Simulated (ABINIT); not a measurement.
# Excitons of CdS (Greenockite): kernels and approximations, part 2 of 3

Aim: the absorption spectrum of CdS (Greenockite) with electron-hole interaction, and what each part of the kernel does.

ABINIT 10.8.3; PBE and many-body steps on it, plane waves. Known limits of the many-body steps: not at the basis limit; no spin-orbit coupling; coarse k mesh; bindings not settled in the k mesh.

So far. Step 5 (Excitons): The lowest state lies at 1.850 eV, 0.219 eV under the direct gap. Step 6 (Model screening): The lowest state lies at 1.862 eV, 0.207 eV under the direct gap.

## (7) Empty states on the mesh, 6×6×4 mesh, 38 bands

This step: DFT, PBE, plane waves, norm-conserving pseudopotentials.

Input file run.abi:

```
acell 3*1.0 Angstrom
rprim 
  4.137000000025 -0.000000000006 0.000000000000
  -2.068500000008 3.582747095481 0.000000000000
  0.000000000000 0.000000000000 6.714400000000
ntypat 2
znucl 48 16
natom 4
typat 1 1 2 2
xred 
  0.666666666667 0.333333333333 0.000000000000
  0.333333333333 0.666666666667 0.500000000000
  0.666666666667 0.333333333333 0.375000000000
  0.333333333333 0.666666666667 0.875000000000
pp_dirpath "pseudos"
pseudos "Cd.upf, S.upf"
ecut 47
ngkpt 6 6 4
nshiftk 1
shiftk 0 0 0
kptopt 1
chksymbreak 0
iscf -2
irdden 1
istwfk *1
nband 38
nbdbuf 4
tolwfr 1e-09
nstep 60
prtvol 0
indata_prefix "in"
outdata_prefix "out"
tmpdata_prefix "tmp"
```

Command:

```bash
> OMP_NUM_THREADS=1 mpirun -n 4 abinit run.abi > log
```

Numbers of over 12 decimals in the logs are rounded to 6 here.

The log of the run:

```text
.Version 10.8.3 of ABINIT. v10.8.2 released Aug 2026.

 Symmetries : space group P6_3 m c (#186); Bravais hP (primitive hexag.)
[... echo of the input left out ...]
== DATASET  1 ==================================================================
-   mpi_nproc: 4, omp_nthreads: 1 (-1 if OMP is not activated)

--- !DatasetInfo
iteration_state: {dtset: 1, }
dimensions: {natom: 4, nkpt: 21, mband: 38, nsppol: 1, nspinor: 1, nspden: 1, mpw: 10374, }
cutoff_energies: {ecut:  47.0, pawecutdg:  -1.0, }
[...]
-0.10812   -0.10475   -0.10475   -0.09209   -0.00119    0.13221    0.13221    0.15866
   0.16057    0.16057    0.20460    0.26256    0.39705    0.39705    0.40922    0.43793
   0.43793    0.44381    0.52133    0.52135    0.54927    0.58400
 prteigrs : prtvol=0 or 1, do not print more k-points.

== END DATASET(S) ==============================================================
================================================================================

 -outvars: echo values of variables after computation  --------
            nband          38
             nkpt          21
          spgroup         186
 [... the other variables as echoed above ...]

 Calculation completed.
```

It took 62 s on 4 MPI ranks of Arm Neoverse V1, shared host; peak memory 0.44 GiB; 4.1 min of CPU time.

Numbers from this step:

- gap: 1.198 eV
- k of the valence top: 0, 0, 0
- k of the conduction bottom: 0, 0, 0
- least direct gap: 1.198 eV
- k points computed: 21
- lowest point of the top converged band, above the valence top: 6.786 eV

On this mesh the gap is 1.198 eV.

## (8) k mesh (6×6×4)

This step: Bethe-Salpeter equation on PBE with a scissors shift, plane waves, norm-conserving pseudopotentials.

run.abi, as its differences from that of step 7:

```diff
@@ -22,10 +22,21 @@
 chksymbreak 0
-iscf -2
+istwfk *1
+occopt 1
+irdwfk 1
+optdriver 99
+bs_calctype 1
+mbpt_sciss 0.871 eV
+bs_loband 25
+nband 27
+bs_exchange_term 1
+bs_coulomb_term 21
+bs_coupling 0
+bs_algorithm 1
+bs_freq_mesh 0 5 0.05 eV
+zcut 0.1 eV
+ecuteps 3
+ecutwfn 23.5
+inclvkb 2
+mdf_epsinf 13.58
 irdden 1
-istwfk *1
-nband 38
-nbdbuf 4
-tolwfr 1e-09
-nstep 60
-prtvol 0
 indata_prefix "in"
```

The log of the run:

```text
.Version 10.8.3 of ABINIT. v10.8.2 released Aug 2026.

 Symmetries : space group P6_3 m c (#186); Bravais hP (primitive hexag.)
[... echo of the input left out ...]
== DATASET  1 ==================================================================
-   mpi_nproc: 4, omp_nthreads: 1 (-1 if OMP is not activated)

--- !DatasetInfo
iteration_state: {dtset: 1, }
dimensions: {natom: 4, nkpt: 21, mband: 27, nsppol: 1, nspinor: 1, nspden: 1, mpw: 3693, }
cutoff_energies: {ecut:  23.5, pawecutdg:  -1.0, }
electrons: {nelect:   5.20000000E+01, charge:   0.00000000E+00, occopt:   1.00000000E+00, tsmear:   1.00000000E-02, }

 Exciton: Calculation of dielectric properties by solving the Bethe-Salpeter equation
 in frequency domain and reciprocal space on a transitions basis set.
 Based on a program developed by L. Reining, V. Olevano, F. Sottile,
 S. Albrecht, and G. Onida. Incorporated in ABINIT by M. Giantomassi.

.Using double precision arithmetic ; gwpc =  8

[... cell and pseudopotentials left out ...]
--------------------------------------------------------------------------------

 ==== K-mesh for the wavefunctions ====
 Number of points in the irreducible wedge :    21
[... list of points left out ...]
 Together with 12 symmetry operations and time-reversal symmetry
 yields   144 points in the full Brillouin Zone.

 ==== Q-mesh for the screening function ====
 Number of points in the irreducible wedge :    21
[... list of points left out ...]
 Together with 12 symmetry operations and time-reversal symmetry
 yields   144 points in the full Brillouin Zone.

 vcoul_init : cutoff-mode = AUXILIARY_FUNCTION
 q-points for optical limit:   1
     1)      0.000010    0.000020    0.000030
 setmesh: FFT mesh size selected  =    20x   20x   40
[...]
q = (  0.000000  0.000000  2.019418) [r.l.u.]
 Number of electrons calculated from density =   51.9607; Expected =   52.0000
 average of density, n =  0.077369
 r_s =    1.4558
 omega_plasma =   26.8312 [eV]

. Writing resonant excitonic Hamiltonian on file out_BSR; file size=   0.00 [Gb].
 Direct diagonalization of the resonant excitonic Hamiltonian, Matrix size= 288
. Using LAPACK sequential version.
 Excitonic eigenvalues in eV up to n=   32
   1.94895   1.94895   2.95528   2.95538   2.96029   2.96035   3.27119   3.27122
   3.27212   3.28233   3.28233   3.28615   3.32246   3.34335   3.34336   3.36020
   3.36020   3.36568   3.87489   3.87527   3.88164   3.88563   3.88578   3.88849
   3.89105   3.89108   3.89485   3.89486   3.89614   3.89891   3.99148   3.99201

 First excitonic eigenvalue=    1.95 [eV]
 Last  excitonic eigenvalue=    7.24 [eV]

 GW  direct gap       2.07  0.00 [eV]
 EXC direct gap       1.95  0.00 [eV]
 EXC binding energy   0.12  0.00 [eV]

 Excitonic eigenvalues up to the GW energy gap [eV]
  1 (  1.95  0.00)
  2 (  1.95  0.00)

 Macroscopic dielectric function:
 omega [eV] <KS_RPA_nlf>  <GW_RPA_nlf>  <BSE>
   0.0000   3.3869   0.0000   2.7746   0.0000   2.8961   0.0000
   0.0500   3.3884   0.0060   2.7750   0.0016   2.8966   0.0020
   0.1000   3.3928   0.0122   2.7762   0.0032   2.8981   0.0040
[...]
0.4000   3.4899   0.0581   2.8009   0.0135   2.9287   0.0169
   0.4500   3.5206   0.0690   2.8081   0.0154   2.9376   0.0193

 Writing KS-RPA macroscopic dielectric function without local fields to file: out_RPA_NLF_MDF
 Writing GW-RPA macroscopic dielectric function without local fields to file: out_GW_NLF_MDF
 Writing EXC Macroscopic dielectric function to file: out_EXC_MDF

== END DATASET(S) ==============================================================
================================================================================

 -outvars: echo values of variables after computation  --------
           etotal      0.0000000000E+00
            nband          27
             nkpt          21
          spgroup         186
 [... the other variables as echoed above ...]

 Calculation completed.
```

It took 13 s on 4 MPI ranks; peak memory 1.1 GiB.

Numbers from this step:

```
direct gap of the transition levels                            : 2.069 eV
transitions in the window                                      : 288
first strong exciton (over a fiftieth of the strongest listed) : 1.949 eV
lowest state                                                   : 1.949 eV
binding of the lowest state below the direct gap               : 0.1201 eV
Coulomb term of one mesh cell                                  : 0.1239 eV
```

The binding is 0.97 times the screened Coulomb term of one mesh cell (0.12 eV), so it is not shown settled.

The lowest state lies at 1.949 eV, 0.120 eV under the direct gap.

Mean over the three Cartesian directions of q; broadening 0.1 eV; transition window only. Limits: finite bands, cutoff and mesh; no spin-orbit coupling; exciton not shown settled in the k mesh. ε₂ against photon energy; read off at these points:

| photon energy (eV) | BSE | no electron-hole interaction | Kohn-Sham, no shift |
| --- | --- | --- | --- |
| 0.00 | 0 | 0 | 0 |
| 0.15 | 0.00603 | 0.00487 | 0.0185 |
| 0.25 | 0.0102 | 0.0082 | 0.0323 |
| 0.40 | 0.0169 | 0.0135 | 0.0581 |
| 0.55 | 0.0246 | 0.0195 | 0.0966 |
| 0.70 | 0.0338 | 0.0266 | 0.165 |
| 0.80 | 0.0413 | 0.0321 | 0.252 |
| 0.95 | 0.0555 | 0.0424 | 0.576 |
| 1.10 | 0.0759 | 0.0563 | 2.04 |
| 1.20 | 0.0954 | 0.0689 | 3.97 |
| 1.35 | 0.141 | 0.0964 | 1.25 |
| 1.50 | 0.233 | 0.145 | 0.478 |
| 1.60 | 0.359 | 0.201 | 0.343 |
| 1.75 | 0.899 | 0.388 | 0.297 |
| 1.90 | 3.46 | 1.06 | 0.376 |
| 1.95 | 4.28 | 1.67 | 0.447 |
| 2.05 | 2.16 | 3.84 | 0.757 |
| 2.15 | 0.928 | 2.44 | 1.65 |
| 2.30 | 0.439 | 0.706 | 1.56 |
| 2.45 | 0.338 | 0.370 | 2.09 |
| 2.55 | 0.352 | 0.311 | 3.55 |
| 2.70 | 0.516 | 0.328 | 1.74 |
| 2.85 | 1.28 | 0.513 | 0.912 |
| 2.95 | 2.46 | 0.938 | 1.05 |
| 3.10 | 1.68 | 2.13 | 2.72 |
| 3.25 | 3.78 | 1.47 | 3.08 |
| 3.30 | 4.39 | 1.83 | 3.05 |
| 3.40 | 2.56 | 3.38 | 1.66 |
| 3.50 | 1.29 | 2.98 | 0.982 |
| 3.65 | 1.04 | 1.09 | 0.868 |
| 3.80 | 2.29 | 0.987 | 1.41 |
| 3.90 | 3.50 | 1.62 | 2.72 |
| 4.05 | 2.99 | 3.18 | 6.36 |
| 4.20 | 1.19 | 2.73 | 7.26 |
| 4.30 | 0.950 | 1.37 | 5.24 |
| 4.45 | 1.23 | 0.848 | 3.21 |
| 4.60 | 2.98 | 1.05 | 1.61 |
| 4.75 | 7.60 | 2.32 | 2.21 |
| 4.85 | 6.69 | 4.97 | 3.29 |
| 5.00 | 4.89 | 6.91 | 3.59 |

The window of bands is narrower than in the first exciton run, so this row is not like for like with it.

## (9) Empty states on the mesh, 9×9×6 mesh, 38 bands

This step: DFT, PBE, plane waves, norm-conserving pseudopotentials.

run.abi, as its differences from that of step 8:

```diff
@@ -17,3 +17,3 @@
 ecut 47
-ngkpt 6 6 4
+ngkpt 9 9 6
 nshiftk 1
@@ -22,21 +22,10 @@
 chksymbreak 0
+iscf -2
+irdden 1
 istwfk *1
-occopt 1
-irdwfk 1
-optdriver 99
-bs_calctype 1
-mbpt_sciss 0.871 eV
-bs_loband 25
-nband 27
-bs_exchange_term 1
-bs_coulomb_term 21
-bs_coupling 0
-bs_algorithm 1
-bs_freq_mesh 0 5 0.05 eV
-zcut 0.1 eV
-ecuteps 3
-ecutwfn 23.5
-inclvkb 2
-mdf_epsinf 13.58
-irdden 1
+nband 38
+nbdbuf 4
+tolwfr 1e-09
+nstep 60
+prtvol 0
 indata_prefix "in"
```

The log of the run:

```text
.Version 10.8.3 of ABINIT. v10.8.2 released Aug 2026.

 Symmetries : space group P6_3 m c (#186); Bravais hP (primitive hexag.)
[... echo of the input left out ...]
== DATASET  1 ==================================================================
-   mpi_nproc: 4, omp_nthreads: 1 (-1 if OMP is not activated)

--- !DatasetInfo
iteration_state: {dtset: 1, }
dimensions: {natom: 4, nkpt: 48, mband: 38, nsppol: 1, nspinor: 1, nspden: 1, mpw: 10374, }
cutoff_energies: {ecut:  47.0, pawecutdg:  -1.0, }
[...]
-0.10812   -0.10475   -0.10475   -0.09209   -0.00119    0.13221    0.13221    0.15866
   0.16057    0.16057    0.20460    0.26256    0.39705    0.39705    0.40922    0.43793
   0.43793    0.44381    0.52133    0.52135    0.54927    0.58400
 prteigrs : prtvol=0 or 1, do not print more k-points.

== END DATASET(S) ==============================================================
================================================================================

 -outvars: echo values of variables after computation  --------
            nband          38
             nkpt          48
          spgroup         186
 [... the other variables as echoed above ...]

 Calculation completed.
```

Wall time 2 min (4 MPI ranks); peak memory 0.61 GiB.

Numbers from this step:

* gap: 1.198 eV
* k of the valence top: 0, 0, 0
* k of the conduction bottom: 0, 0, 0
* least direct gap: 1.198 eV
* k points computed: 48
* lowest point of the top converged band, above the valence top: 6.786 eV

On this mesh the gap is 1.198 eV.

## (10) k mesh (9×9×6)

This step: Bethe-Salpeter equation on PBE with a scissors shift, plane waves, norm-conserving pseudopotentials.

run.abi, as its differences from that of step 9:

```diff
@@ -22,10 +22,21 @@
 chksymbreak 0
-iscf -2
+istwfk *1
+occopt 1
+irdwfk 1
+optdriver 99
+bs_calctype 1
+mbpt_sciss 0.871 eV
+bs_loband 25
+nband 27
+bs_exchange_term 1
+bs_coulomb_term 21
+bs_coupling 0
+bs_algorithm 1
+bs_freq_mesh 0 5 0.05 eV
+zcut 0.1 eV
+ecuteps 3
+ecutwfn 23.5
+inclvkb 2
+mdf_epsinf 13.58
 irdden 1
-istwfk *1
-nband 38
-nbdbuf 4
-tolwfr 1e-09
-nstep 60
-prtvol 0
 indata_prefix "in"
```

The log of the run:

```text
.Version 10.8.3 of ABINIT. v10.8.2 released Aug 2026.

 Symmetries : space group P6_3 m c (#186); Bravais hP (primitive hexag.)
[... echo of the input left out ...]
== DATASET  1 ==================================================================
-   mpi_nproc: 4, omp_nthreads: 1 (-1 if OMP is not activated)

--- !DatasetInfo
iteration_state: {dtset: 1, }
dimensions: {natom: 4, nkpt: 48, mband: 27, nsppol: 1, nspinor: 1, nspden: 1, mpw: 3694, }
cutoff_energies: {ecut:  23.5, pawecutdg:  -1.0, }
[...]
Writing KS-RPA macroscopic dielectric function without local fields to file: out_RPA_NLF_MDF
 Writing GW-RPA macroscopic dielectric function without local fields to file: out_GW_NLF_MDF
 Writing EXC Macroscopic dielectric function to file: out_EXC_MDF

== END DATASET(S) ==============================================================
================================================================================

 -outvars: echo values of variables after computation  --------
           etotal      0.0000000000E+00
            nband          27
             nkpt          48
          spgroup         186
 [... the other variables as echoed above ...]

 Calculation completed.
```

It took 54 s on 4 MPI ranks; peak memory 2.2 GiB; 3.6 min of CPU time.

Numbers from this step:

```
direct gap of the transition levels                            : 2.069 eV
transitions in the window                                      : 972
first strong exciton (over a fiftieth of the strongest listed) : 1.987 eV
lowest state                                                   : 1.987 eV
binding of the lowest state below the direct gap               : 0.08177 eV
Coulomb term of one mesh cell                                  : 0.08263 eV
```

The binding is 0.99 times the screened Coulomb term of one mesh cell (0.08 eV), so it is not shown settled.

The lowest state lies at 1.987 eV, 0.082 eV under the direct gap.

The ε₂ has structure finer than the step of the table below, so its rows give means over 0.2 eV, whole bins alone (the curve runs from 0 to 5 eV). Peaks (eV: height): BSE 2.00: 1.42, 2.75: 2.62, 3.15: 2.48, 3.90: 3.93, 4.75: 5.93; no electron-hole interaction 2.05: 1.22, 2.85: 2.13, 3.25: 2.20, 4.05: 3.37, 4.95: 4.84; Kohn-Sham, no shift 1.20: 1.25, 2.00: 2.11, 2.40: 2.17, 3.15: 3.42, 4.05: 4.85.

Mean over the three Cartesian directions of q; broadening 0.1 eV; transition window only. Limits: finite bands, cutoff and mesh; no spin-orbit coupling; exciton not shown settled in the k mesh. Table of ε₂ by photon energy; means over each step:

| photon energy (eV) | BSE | no electron-hole interaction | Kohn-Sham, no shift |
| --- | --- | --- | --- |
| 0.2 | 0.00559 | 0.00459 | 0.0140 |
| 0.4 | 0.0116 | 0.00944 | 0.0309 |
| 0.6 | 0.0183 | 0.0149 | 0.0568 |
| 0.8 | 0.0265 | 0.0214 | 0.112 |
| 1.0 | 0.0374 | 0.0296 | 0.338 |
| 1.2 | 0.0534 | 0.0413 | 0.994 |
| 1.4 | 0.0812 | 0.0601 | 0.441 |
| 1.6 | 0.146 | 0.0980 | 0.544 |
| 1.8 | 0.430 | 0.220 | 1.28 |
| 2.0 | 1.14 | 0.855 | 1.83 |
| 2.2 | 0.502 | 0.649 | 1.30 |
| 2.4 | 0.714 | 0.417 | 2.00 |
| 2.6 | 1.66 | 1.05 | 1.17 |
| 2.8 | 2.17 | 1.76 | 1.15 |
| 3.0 | 1.58 | 1.34 | 2.00 |
| 3.2 | 2.16 | 1.90 | 3.12 |
| 3.4 | 1.25 | 1.45 | 1.96 |
| 3.6 | 1.58 | 1.03 | 1.13 |
| 3.8 | 2.80 | 1.61 | 2.27 |
| 4.0 | 3.22 | 3.00 | 4.28 |
| 4.2 | 1.79 | 2.46 | 4.52 |
| 4.4 | 1.41 | 1.22 | 4.29 |
| 4.6 | 3.54 | 1.69 | 4.35 |
| 4.8 | 5.34 | 3.59 | 4.09 |

The window of bands is narrower than in the first exciton run, so this row is not like for like with it.

## (11) Empty states on the mesh, 12×12×8 mesh, 38 bands

This step: DFT, PBE, plane waves, norm-conserving pseudopotentials.

run.abi, as its differences from that of step 10:

```diff
@@ -17,3 +17,3 @@
 ecut 47
-ngkpt 9 9 6
+ngkpt 12 12 8
 nshiftk 1
@@ -22,21 +22,10 @@
 chksymbreak 0
+iscf -2
+irdden 1
 istwfk *1
-occopt 1
-irdwfk 1
-optdriver 99
-bs_calctype 1
-mbpt_sciss 0.871 eV
-bs_loband 25
-nband 27
-bs_exchange_term 1
-bs_coulomb_term 21
-bs_coupling 0
-bs_algorithm 1
-bs_freq_mesh 0 5 0.05 eV
-zcut 0.1 eV
-ecuteps 3
-ecutwfn 23.5
-inclvkb 2
-mdf_epsinf 13.58
-irdden 1
+nband 38
+nbdbuf 4
+tolwfr 1e-09
+nstep 60
+prtvol 0
 indata_prefix "in"
```

The log of the run:

```text
.Version 10.8.3 of ABINIT. v10.8.2 released Aug 2026.

 Symmetries : space group P6_3 m c (#186); Bravais hP (primitive hexag.)
[... echo of the input left out ...]
== DATASET  1 ==================================================================
-   mpi_nproc: 4, omp_nthreads: 1 (-1 if OMP is not activated)

--- !DatasetInfo
iteration_state: {dtset: 1, }
dimensions: {natom: 4, nkpt: 95, mband: 38, nsppol: 1, nspinor: 1, nspden: 1, mpw: 10376, }
cutoff_energies: {ecut:  47.0, pawecutdg:  -1.0, }
[...]
-0.10812   -0.10475   -0.10475   -0.09209   -0.00119    0.13221    0.13221    0.15866
   0.16057    0.16057    0.20460    0.26256    0.39705    0.39705    0.40922    0.43793
   0.43793    0.44381    0.52133    0.52135    0.54927    0.58400
 prteigrs : prtvol=0 or 1, do not print more k-points.

== END DATASET(S) ==============================================================
================================================================================

 -outvars: echo values of variables after computation  --------
            nband          38
             nkpt          95
          spgroup         186
 [... the other variables as echoed above ...]

 Calculation completed.
```

Wall time 4 min (4 MPI ranks); peak memory 0.89 GiB.

Numbers from this step:

- gap: 1.198 eV
- k of the valence top: 0, 0, 0
- k of the conduction bottom: 0, 0, 0
- least direct gap: 1.198 eV
- k points computed: 95
- lowest point of the top converged band, above the valence top: 6.786 eV

On this mesh the gap is 1.198 eV.

[end of part 2 of 3]

[Paths, hosts, dates, memory and timing lines, banners, echoed tables and standing remarks are left out of the program output.]

[Logs are printed without paths, hosts, clocks, repeated set-up lines and the standing remarks that a program may print on its own settings, such as how far it seeks lower states.]

[Runs of the session that timed out or met a known fault of the program may be left out.]

[Hosts, paths, dates, database ids (printed as entryN), source tags and the programs' standing remarks are cut or masked in the printed files.]

[G0W0 gaps are taken among the corrected bands and points alone; a level outside them can change the order at an edge.]

[Where the unnamed code stands beside ABINIT at settings called matched, ABINIT's density can come from a denser mesh and the files from another edition; pairs whose starting gaps differed by over 0.03 eV were left out, so agreement reads better than it is.]
